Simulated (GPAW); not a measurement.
# Calculated records

```python
from gpaw.response.df import DielectricFunction

df = DielectricFunction('full.gpw', frequencies={'type': 'nonlinear', 'domega0': 0.03, 'omega2': 8},
                        ecut=70,
                        eta=0.12,
                        nbands=30,
                        txt='df.txt')
for direction in ['x', 'z']:
    df.get_dielectric_function(xc='RPA', direction=direction, filename=f'df_{direction}.csv')
# title: Optical response of BN
# method: DFT, PBE, plane-wave PAW (GPAW data sets), scalar-relativistic, RPA, optical limit
# program: GPAW 26.7.0
# settings: response mesh 15×15×5, line width 0.12 eV, local field cutoff 70 eV, cutoff 550 eV, RPA kernel
# cost: 1 run, 10 s in all on 1 thread of Arm Neoverse V1, shared host (the runs of this entry)
# notes: The database entry behind the starting cell differs from later determinations by our own check (about 0.3 % short, minor phase). Excitons and phonon-assisted transitions are missing; PBE gaps are as a rule too small, which pulls the onset down and ε∞ up. Distinct maxima of Im ε, read by a parabola through the highest points, lie at 5.29 eV (7.5), 5.90 eV (12) and 6.58 eV (5.3) for E ∥ x.
# electronic dielectric constant ε∞, mean over x, y and z (by symmetry where fewer were run) (RPA): 3.91
# main peak of Im epsilon, first axis: 5.90 eV
# centre of weight of the strongest loss peak in the window, first axis: 8.02 eV
```

[Machine, clock and banner lines and Python warnings are left out of the logs.]

[Logs are printed without paths, hosts, clocks, repeated set-up lines and the standing remarks that a program may print on its own settings, such as how far it seeks lower states.]

[Hosts, paths, dates, database ids (printed as entryN), source tags and the programs' standing remarks are cut or masked in the printed files.]
